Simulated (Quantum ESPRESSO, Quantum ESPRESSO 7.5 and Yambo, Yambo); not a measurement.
**PbI2 (P-3m1): G0W0 with Yambo, start to end**

Aim: the G0W0 gap of PbI2 (P-3m1) on PBE, step by step.

Program: Quantum ESPRESSO 7.5 and Yambo 5.3.0. Level of theory: PBE and many-body steps on it, plane waves. Results are calculated unless marked as measured.

## (1) The structure

Symmetry: P-3m1, No. 164, trigonal system. The conventional cell has a = 4.555 Å, b = 4.555 Å, c = 6.977 Å, α = 90.00°, β = 90.00°, γ = 120.00°. Nearest to Pb lie 6 I at 3.21 Å. Nearest to I lie 3 Pb at 3.21 Å. Farther neighbours and most contacts between anions are not listed.

The cell and positions come from the Crystallography Open Database and are kept as given unless a step says otherwise. Spin-orbit coupling is left out unless a step names it.

## (2) Ground state

This step: Quantum ESPRESSO 7.5; DFT, PBE, plane waves, norm-conserving pseudopotentials.

The ground-state density comes first.

pw.in

```
&control
  calculation = 'scf'
  prefix = 'x'
  outdir = 'o'
  pseudo_dir = 'pseudo'
/
&system
  ibrav = 0
  nat = 3
  ntyp = 2
  ecutwfc = 76.0
  nbnd = 41
  force_symmorphic = .true.
/
&electrons
  conv_thr = 1e-10
  electron_maxstep = 80
  mixing_beta = 0.5
/
ATOMIC_SPECIES
  Pb 207.2 Pb.upf
  I 126.9 I.upf
CELL_PARAMETERS angstrom
  4.5550000000 0.0000000000 0.0000000000
  -2.2775000000 3.9447457142 0.0000000000
  0.0000000000 0.0000000000 6.9770000000
ATOMIC_POSITIONS crystal
  Pb 0.0000000000 0.0000000000 0.0000000000
  I 0.3333333333 0.6666666667 0.2650000000
  I 0.6666666667 0.3333333333 0.7350000000
K_POINTS automatic
  6 6 4 0 0 0
```

On the command line:

```sh
> OMP_NUM_THREADS=1 mpirun -n 16 pw.x -nk 8 -in pw.in > pw.out
```

What it wrote:

```text
Program PWSCF v.7.5 starts

     This program is part of the open-source Quantum ESPRESSO suite
     for quantum simulation of materials; please cite
         "P. Giannozzi et al., J. Phys.:Condens. Matter 21 395502 (2009);
         "P. Giannozzi et al., J. Phys.:Condens. Matter 29 465901 (2017);
         "P. Giannozzi et al., J. Chem. Phys. 152 154105 (2020);
     in publications or presentations arising from this work. More details at
     Message from routine setup:
     using ibrav=0 with symmetry is DISCOURAGED, use correct ibrav instead

     bravais-lattice index     =            0
     lattice parameter (alat)  =       8.6077  a.u.
     unit-cell volume          =     846.0046 (a.u.)^3
     number of atoms/cell      =            3
     number of atomic types    =            2
     number of electrons       =        72.00
     number of Kohn-Sham states=           41
     kinetic-energy cutoff     =      76.0000  Ry
     charge density cutoff     =     304.0000  Ry
     scf convergence threshold =      1.0E-10
     mixing beta               =       0.5000
     number of iterations used =            8  plain     mixing
     Exchange-correlation= PBE
                           (   1   4   3   4   0   0   0)

     celldm(1)=   8.607702  celldm(2)=   0.000000  celldm(3)=   0.000000
     celldm(4)=   0.000000  celldm(5)=   0.000000  celldm(6)=   0.000000

     crystal axes: (cart. coord. in units of alat)
               a(1) = (   1.000000   0.000000   0.000000 )
               a(2) = (  -0.500000   0.866025   0.000000 )
               a(3) = (   0.000000   0.000000   1.531723 )

     reciprocal axes: (cart. coord. in units 2 pi/alat)
               b(1) = (  1.000000  0.577350 -0.000000 )
               b(2) = (  0.000000  1.154701  0.000000 )
               b(3) = (  0.000000 -0.000000  0.652859 )
     Pseudo is Norm-conserving + core correction, Zval = 22.0
     Generated using ONCVPSP code by D. R. Hamann
     Using radial grid of 1692 points,  7 beta functions with:
     Pseudo is Norm-conserving + core correction, Zval = 25.0
     Generated using ONCVPSP code by D. R. Hamann
     Using radial grid of 1188 points,  8 beta functions with:
     Pb               22.00   207.20000     Pb( 1.00)
     I                25.00   126.90000     I ( 1.00)

     12 Sym. Ops., with inversion, found

   Cartesian axes

     site n.     atom                  positions (alat units)
         1        Pb     tau(   1) = (   0.0000000   0.0000000   0.0000000  )
         2        I      tau(   2) = (  -0.0000000   0.5773503   0.4059067  )
         3        I      tau(   3) = (   0.5000000   0.2886751   1.1258167  )

     number of k points=    24
                       cart. coord. in units 2pi/alat
        k(    1) = (   0.0000000   0.0000000   0.0000000), wk =   0.0138889
        k(    2) = (   0.0000000   0.0000000   0.1632148), wk =   0.0277778
        k(    3) = (   0.0000000   0.0000000  -0.3264297), wk =   0.0138889
        k(    4) = (   0.0000000   0.1924501   0.0000000), wk =   0.0833333
        k(    5) = (   0.0000000   0.1924501   0.1632148), wk =   0.0833333
        k(    6) = (   0.0000000   0.1924501  -0.3264297), wk =   0.0833333
        k(    7) = (   0.0000000   0.3849002   0.0000000), wk =   0.0833333
        k(    8) = (   0.0000000   0.3849002   0.1632148), wk =   0.0833333
        k(    9) = (   0.0000000   0.3849002  -0.3264297), wk =   0.0833333
        k(   10) = (   0.0000000  -0.5773503   0.0000000), wk =   0.0416667
     [... 12 further rows ...]
        k(   23) = (   0.0000000   0.3849002  -0.1632148), wk =   0.0833333
        k(   24) = (  -0.1666667   0.4811252  -0.1632148), wk =   0.1666667

     Dense  grid:    75703 G-vectors     FFT dimensions: (  48,  48,  75)

     Initial potential from superposition of free atoms

     starting charge      71.9977, renormalised to      72.0000
     Starting wfcs are   39 randomized atomic wfcs +    2 random wfcs

     per-process dynamical memory:    38.8 Mb

     Self-consistent Calculation

     iteration #  1     ecut=    76.00 Ry     beta= 0.50

     Threshold (ethr) on eigenvalues was too large:
     Diagonalizing with lowered threshold

     total energy              =   -1670.36624732 Ry
     estimated scf accuracy    <       0.05476670 Ry

     iteration #  2     ecut=    76.00 Ry     beta= 0.50

     total energy              =   -1670.37632841 Ry
     estimated scf accuracy    <       0.01730451 Ry

     iteration #  3     ecut=    76.00 Ry     beta= 0.50

     total energy              =   -1670.38030850 Ry
     estimated scf accuracy    <       0.00177137 Ry

     iteration #  4     ecut=    76.00 Ry     beta= 0.50

     total energy              =   -1670.38059799 Ry
     estimated scf accuracy    <       0.00011756 Ry

     iteration #  5     ecut=    76.00 Ry     beta= 0.50

     total energy              =   -1670.38061310 Ry
     estimated scf accuracy    <       0.00001086 Ry

     iteration #  6     ecut=    76.00 Ry     beta= 0.50

     total energy              =   -1670.38061519 Ry
     estimated scf accuracy    <       0.00000041 Ry

     iteration #  7     ecut=    76.00 Ry     beta= 0.50

     total energy              =   -1670.38061533 Ry
     estimated scf accuracy    <       0.00000010 Ry

     iteration #  8     ecut=    76.00 Ry     beta= 0.50

     total energy              =   -1670.38061536 Ry
     estimated scf accuracy    <          4.4E-09 Ry

     iteration #  9     ecut=    76.00 Ry     beta= 0.50

     total energy              =   -1670.38061536 Ry
     estimated scf accuracy    <          1.1E-09 Ry

     iteration # 10     ecut=    76.00 Ry     beta= 0.50

     End of self-consistent calculation

          k = 0.0000 0.0000 0.0000 (  9463 PWs)   bands (ev):

  -168.0786-168.0785-132.5121-114.9381-114.9380-114.9363-114.9363-114.9363
  -114.9363 -74.2017 -74.1993 -74.1993 -37.3416 -37.3416 -37.3338 -37.3299
   -37.3299 -37.3241 -37.3241 -37.3240 -37.3240 -37.3223  -9.6075  -9.6075
    -9.5930  -9.5852  -9.5852  -5.7207  -4.9765  -0.3858   5.3592   5.4891
     5.4891   5.5794   5.5794   5.8011   8.9823   9.8799   9.8799  12.9263
    14.0297

          k = 0.0000 0.0000 0.1632 (  9415 PWs)   bands (ev):

  -168.0785-168.0785-132.5121-114.9381-114.9379-114.9362-114.9362-114.9362
  -114.9362 -74.2017 -74.1993 -74.1993 -37.3345 -37.3345 -37.3238 -37.3225
   -37.3225 -37.3206 -37.3206 -37.3159 -37.3159 -37.3094  -9.6075  -9.6075
    -9.5930  -9.5852  -9.5852  -5.6532  -5.0747  -0.2900   4.8909   5.4000
     5.4000   5.6897   5.6897   6.2481   8.8619   9.7855   9.7855  13.0511
    13.8558

          k = 0.0000 0.0000-0.3264 (  9468 PWs)   bands (ev):

  -168.0786-168.0785-132.5121-114.9381-114.9380-114.9363-114.9363-114.9362
  -114.9362 -74.2017 -74.1993 -74.1993 -37.3373 -37.3373 -37.3341 -37.3328
   -37.3271 -37.3271 -37.3270 -37.3270 -37.3229 -37.3229  -9.6075  -9.6075
    -9.5930  -9.5852  -9.5852  -5.5537  -5.2046  -0.1917   4.6097   5.3544
     5.3544   5.7571   5.7571   6.5136   8.7378   9.6950   9.6950  12.9550
    13.8827

          k = 0.0000 0.1925 0.0000 (  9437 PWs)   bands (ev):

     [... further k-points ...]

     highest occupied, lowest unoccupied level (ev):     6.5136    8.7378

!    total energy              =   -1670.38061536 Ry
     estimated scf accuracy    <          6.9E-11 Ry

     The total energy is the sum of the following terms:
     one-electron contribution =   -1341.17836535 Ry
     hartree contribution      =     625.75252980 Ry
     xc contribution           =    -226.58692129 Ry
     ewald contribution        =    -728.36785852 Ry

     convergence has been achieved in  10 iterations

     XML data file, charge density, pseudopotentials, collected wavefunctions

=------------------------------------------------------------------------------=
   JOB DONE.
=------------------------------------------------------------------------------=
```

Wall time 12 s (16 MPI ranks of Arm Neoverse V2, shared host); peak memory 1.4 GiB; 3 min of CPU time.

This step gave:

```yaml
total_energy: -22726.6861 eV
gap: 2.224 eV
k_of_the_valence_top: 0, 0, -0.5
k_of_the_conduction_bottom: 0, 0, -0.5
least_direct_gap: 2.224 eV
```

The gap is direct, at (0.000, 0.000, -0.500).

## (3) Bands along the symmetry lines

Levels along a band path, at the cheap level, show where the edges lie and whether the meshes to come will hold them.

pw.in

```
&control
  calculation = 'bands'
  prefix = 'x'
  outdir = 'o'
  pseudo_dir = 'pseudo'
/
&system
  ibrav = 0
  nat = 3
  ntyp = 2
  ecutwfc = 76.0
  nbnd = 42
  force_symmorphic = .true.
/
&electrons
  conv_thr = 1e-9
  electron_maxstep = 80
  diago_full_acc = .true.
  diago_thr_init = 5e-6
/
ATOMIC_SPECIES
  Pb 207.2 Pb.upf
  I 126.9 I.upf
CELL_PARAMETERS angstrom
  4.5550000000 0.0000000000 0.0000000000
  -2.2775000000 3.9447457142 0.0000000000
  0.0000000000 0.0000000000 6.9770000000
ATOMIC_POSITIONS crystal
  Pb 0.0000000000 0.0000000000 0.0000000000
  I 0.3333333333 0.6666666667 0.2650000000
  I 0.6666666667 0.3333333333 0.7350000000
K_POINTS crystal
  75
  0.00000000 0.00000000 0.00000000 1
  0.06250000 0.00000000 0.00000000 1
  0.12500000 0.00000000 0.00000000 1
  0.18750000 0.00000000 0.00000000 1
  0.25000000 0.00000000 0.00000000 1
  0.31250000 0.00000000 0.00000000 1
  0.37500000 0.00000000 0.00000000 1
  0.43750000 0.00000000 0.00000000 1
  0.50000000 0.00000000 0.00000000 1
  0.47916667 0.04166667 0.00000000 1
  0.45833333 0.08333333 0.00000000 1
  0.43750000 0.12500000 0.00000000 1
  0.41666666 0.16666666 0.00000000 1
  0.39583333 0.20833333 0.00000000 1
  0.37500000 0.25000000 0.00000000 1
  0.35416666 0.29166666 0.00000000 1
  0.33333333 0.33333333 0.00000000 1
  0.29166666 0.29166666 0.00000000 1
  0.25000000 0.25000000 0.00000000 1
  0.20833333 0.20833333 0.00000000 1
  0.16666666 0.16666666 0.00000000 1
  0.12500000 0.12500000 0.00000000 1
  0.08333333 0.08333333 0.00000000 1
  0.04166667 0.04166667 0.00000000 1
  0.00000000 0.00000000 0.00000000 1
  0.00000000 0.00000000 0.06250000 1
  0.00000000 0.00000000 0.12500000 1
  0.00000000 0.00000000 0.18750000 1
  0.00000000 0.00000000 0.25000000 1
  0.00000000 0.00000000 0.31250000 1
  0.00000000 0.00000000 0.37500000 1
  0.00000000 0.00000000 0.43750000 1
  0.00000000 0.00000000 0.50000000 1
  0.06250000 0.00000000 0.50000000 1
  0.12500000 0.00000000 0.50000000 1
  0.18750000 0.00000000 0.50000000 1
  0.25000000 0.00000000 0.50000000 1
  0.31250000 0.00000000 0.50000000 1
  0.37500000 0.00000000 0.50000000 1
  0.43750000 0.00000000 0.50000000 1
  0.50000000 0.00000000 0.50000000 1
  0.47916667 0.04166667 0.50000000 1
  0.45833333 0.08333333 0.50000000 1
  0.43750000 0.12500000 0.50000000 1
  0.41666666 0.16666666 0.50000000 1
  0.39583333 0.20833333 0.50000000 1
  0.37500000 0.25000000 0.50000000 1
  0.35416666 0.29166666 0.50000000 1
  0.33333333 0.33333333 0.50000000 1
  0.29166666 0.29166666 0.50000000 1
  0.25000000 0.25000000 0.50000000 1
  0.20833333 0.20833333 0.50000000 1
  0.16666666 0.16666666 0.50000000 1
  0.12500000 0.12500000 0.50000000 1
  0.08333333 0.08333333 0.50000000 1
  0.04166667 0.04166667 0.50000000 1
  0.00000000 0.00000000 0.50000000 1
  0.50000000 0.00000000 0.50000000 1
  0.50000000 0.00000000 0.43750000 1
  0.50000000 0.00000000 0.37500000 1
  0.50000000 0.00000000 0.31250000 1
  0.50000000 0.00000000 0.25000000 1
  0.50000000 0.00000000 0.18750000 1
  0.50000000 0.00000000 0.12500000 1
  0.50000000 0.00000000 0.06250000 1
  0.50000000 -0.00000000 0.00000000 1
  0.33333333 0.33333333 0.50000000 1
  0.33333333 0.33333333 0.43750000 1
  0.33333333 0.33333333 0.37500000 1
  0.33333333 0.33333333 0.31250000 1
  0.33333333 0.33333333 0.25000000 1
  0.33333333 0.33333333 0.18750000 1
  0.33333333 0.33333333 0.12500000 1
  0.33333333 0.33333333 0.06250000 1
  0.33333333 0.33333333 0.00000000 1
```

On the command line:

```sh
> OMP_NUM_THREADS=1 mpirun -n 16 pw.x -nk 16 -in pw.in > pw.out
```

What it wrote:

```text
[banner, memory and clock lines left out]
Program PWSCF v.7.5 starts

     Atomic positions and unit cell read from directory:
     o/x.save/

     Message from routine setup:
     using ibrav=0 with symmetry is DISCOURAGED, use correct ibrav instead

     G-vector sticks info

     bravais-lattice index     =            0
     lattice parameter (alat)  =       8.6077  a.u.
     unit-cell volume          =     846.0046 (a.u.)^3
     number of atoms/cell      =            3
     number of atomic types    =            2
     number of electrons       =        72.00
     number of Kohn-Sham states=           42
     kinetic-energy cutoff     =      76.0000  Ry
     charge density cutoff     =     304.0000  Ry
     Exchange-correlation= PBE
                           (   1   4   3   4   0   0   0)

     celldm(1)=   8.607702  celldm(2)=   0.000000  celldm(3)=   0.000000
     celldm(4)=   0.000000  celldm(5)=   0.000000  celldm(6)=   0.000000

     crystal axes: (cart. coord. in units of alat)
               a(1) = (   1.000000   0.000000   0.000000 )
               a(2) = (  -0.500000   0.866025   0.000000 )
               a(3) = (   0.000000   0.000000   1.531723 )

     reciprocal axes: (cart. coord. in units 2 pi/alat)
               b(1) = (  1.000000  0.577350 -0.000000 )
               b(2) = (  0.000000  1.154701  0.000000 )
               b(3) = (  0.000000 -0.000000  0.652859 )
     Pseudo is Norm-conserving + core correction, Zval = 22.0
     Generated using ONCVPSP code by D. R. Hamann
     Using radial grid of 1692 points,  7 beta functions with:
     Pseudo is Norm-conserving + core correction, Zval = 25.0
     Generated using ONCVPSP code by D. R. Hamann
     Using radial grid of 1188 points,  8 beta functions with:
     Pb               22.00   207.20000     Pb( 1.00)
     I                25.00   126.90000     I ( 1.00)

     12 Sym. Ops., with inversion, found

   Cartesian axes

     site n.     atom                  positions (alat units)
         1        Pb     tau(   1) = (   0.0000000   0.0000000   0.0000000  )
         2        I      tau(   2) = (  -0.0000000   0.5773503   0.4059067  )
         3        I      tau(   3) = (   0.5000000   0.2886751   1.1258167  )

     number of k points=    75
                       cart. coord. in units 2pi/alat
        k(    1) = (   0.0000000   0.0000000   0.0000000), wk =   0.0266667
        k(    2) = (   0.0625000   0.0360844   0.0000000), wk =   0.0266667
        k(    3) = (   0.1250000   0.0721688   0.0000000), wk =   0.0266667
[...]
[... 63 further rows ...]
        k(   74) = (   0.3333333   0.5773503   0.0408037), wk =   0.0266667
        k(   75) = (   0.3333333   0.5773503   0.0000000), wk =   0.0266667

     Dense  grid:    75703 G-vectors     FFT dimensions: (  48,  48,  75)

     The potential is recalculated from file :
     o/x.save/charge-density

     Starting wfcs are   39 randomized atomic wfcs +    3 random wfcs

     Band Structure Calculation

     End of band structure calculation

          k = 0.0000 0.0000 0.0000 (  9463 PWs)   bands (ev):

  -168.0786-168.0785-132.5121-114.9381-114.9380-114.9363-114.9363-114.9362
  -114.9362 -74.2017 -74.1993 -74.1993 -37.3416 -37.3416 -37.3338 -37.3299
   -37.3299 -37.3241 -37.3241 -37.3240 -37.3240 -37.3223  -9.6075  -9.6075
    -9.5930  -9.5851  -9.5851  -5.7207  -4.9765  -0.3858   5.3592   5.4891
[...]
14.0297  14.3924

          k = 0.0625 0.0361 0.0000 (  9447 PWs)   bands (ev):

  -168.0786-168.0785-132.5121-114.9381-114.9380-114.9362-114.9362-114.9362
[...]
13.8231  13.9960

          k = 0.1250 0.0722 0.0000 (  9447 PWs)   bands (ev):

  -168.0785-168.0785-132.5121-114.9381-114.9379-114.9363-114.9363-114.9362
[...]
13.5986  13.8341

[...]
k = 0.3333 0.5774 0.0408 (  9498 PWs)   bands (ev):

  -168.0786-168.0786-132.5121-114.9380-114.9380-114.9363-114.9363-114.9363
[...]
13.7290  13.7290

          k = 0.3333 0.5774 0.0000 (  9492 PWs)   bands (ev):

  -168.0786-168.0786-132.5121-114.9380-114.9380-114.9363-114.9363-114.9363
[...]
-9.5820  -9.5820  -9.5796  -4.9003  -4.9003  -0.9865   3.9904   3.9904
     4.1929   4.8950   4.8950   5.8202  10.8289  10.8289  11.1086  12.9528
    13.7088  13.7088

     XML data file, pseudopotentials, collected wavefunctions
```

The job ended after 8.4 s (16 MPI ranks; peak memory 1.8 GiB).

Numbers from this step:

| Item | Value |
| --- | --- |
| gap | 2.224 eV |
| k of the valence top | 0, 0, 0.5 |
| k of the conduction bottom | 0, 0, 0.5 |
| least direct gap | 2.224 eV |

The gap is 2.224 eV, as in the run before at this level.

Electronic bands along the path, in eV, zero at the top of the highest filled band:

```csv
point,band 33,band 34,band 35,band 36,band 37,band 38,band 39,band 40
Γ,-1.02,-0.93,-0.93,-0.71,2.47,3.37,3.37,6.41
halfway,-1.71,-0.76,-0.73,-0.23,2.84,3.64,3.75,5.87
M,-2.09,-1.57,-0.78,-0.38,2.88,3.71,4.75,5.10
halfway,-2.30,-1.50,-1.30,-0.50,3.61,3.97,4.69,5.57
K,-2.32,-1.62,-1.62,-0.69,4.32,4.32,4.59,6.44
halfway,-1.38,-1.31,-0.73,-0.27,3.34,3.53,3.86,6.16
Γ,-1.02,-0.93,-0.93,-0.71,2.47,3.37,3.37,6.41
halfway,-1.11,-0.82,-0.82,-0.27,2.35,3.27,3.27,6.54
A,-1.16,-0.76,-0.76,0.00,2.22,3.18,3.18,6.44
halfway,-1.55,-1.35,-0.97,-0.44,3.16,3.78,4.02,6.09
L,-1.73,-1.34,-1.14,-0.66,3.25,3.76,4.16,5.83
halfway,-2.20,-0.93,-0.85,-0.39,3.38,3.69,3.98,6.37
H,-2.67,-0.77,-0.77,-0.09,3.38,3.38,4.18,7.08
halfway,-1.77,-1.18,-1.07,-0.21,3.18,3.89,4.06,6.18
A,-1.16,-0.76,-0.76,0.00,2.22,3.18,3.18,6.44
jump to L,-1.73,-1.34,-1.14,-0.66,3.25,3.76,4.16,5.83
halfway,-2.00,-1.13,-0.95,-0.74,3.11,3.93,4.18,5.45
M,-2.09,-1.57,-0.78,-0.38,2.88,3.71,4.75,5.10
jump to H,-2.67,-0.77,-0.77,-0.09,3.38,3.38,4.18,7.08
halfway,-2.52,-1.16,-1.16,-0.38,3.84,3.84,4.39,6.67
K,-2.32,-1.62,-1.62,-0.69,4.32,4.32,4.59,6.44
```

[end of part 1 of 3]

[Paths, hosts, dates, memory and timing lines, banners, echoed tables and standing remarks are left out of the program output.]

[Logs are printed without paths, hosts, clocks, repeated set-up lines and the standing remarks that a program may print on its own settings, such as how far it seeks lower states.]

[Runs of the session that timed out or met a known fault of the program may be left out.]

[Hosts, paths, dates, database ids (printed as entryN), source tags and the programs' standing remarks are cut or masked in the printed files.]
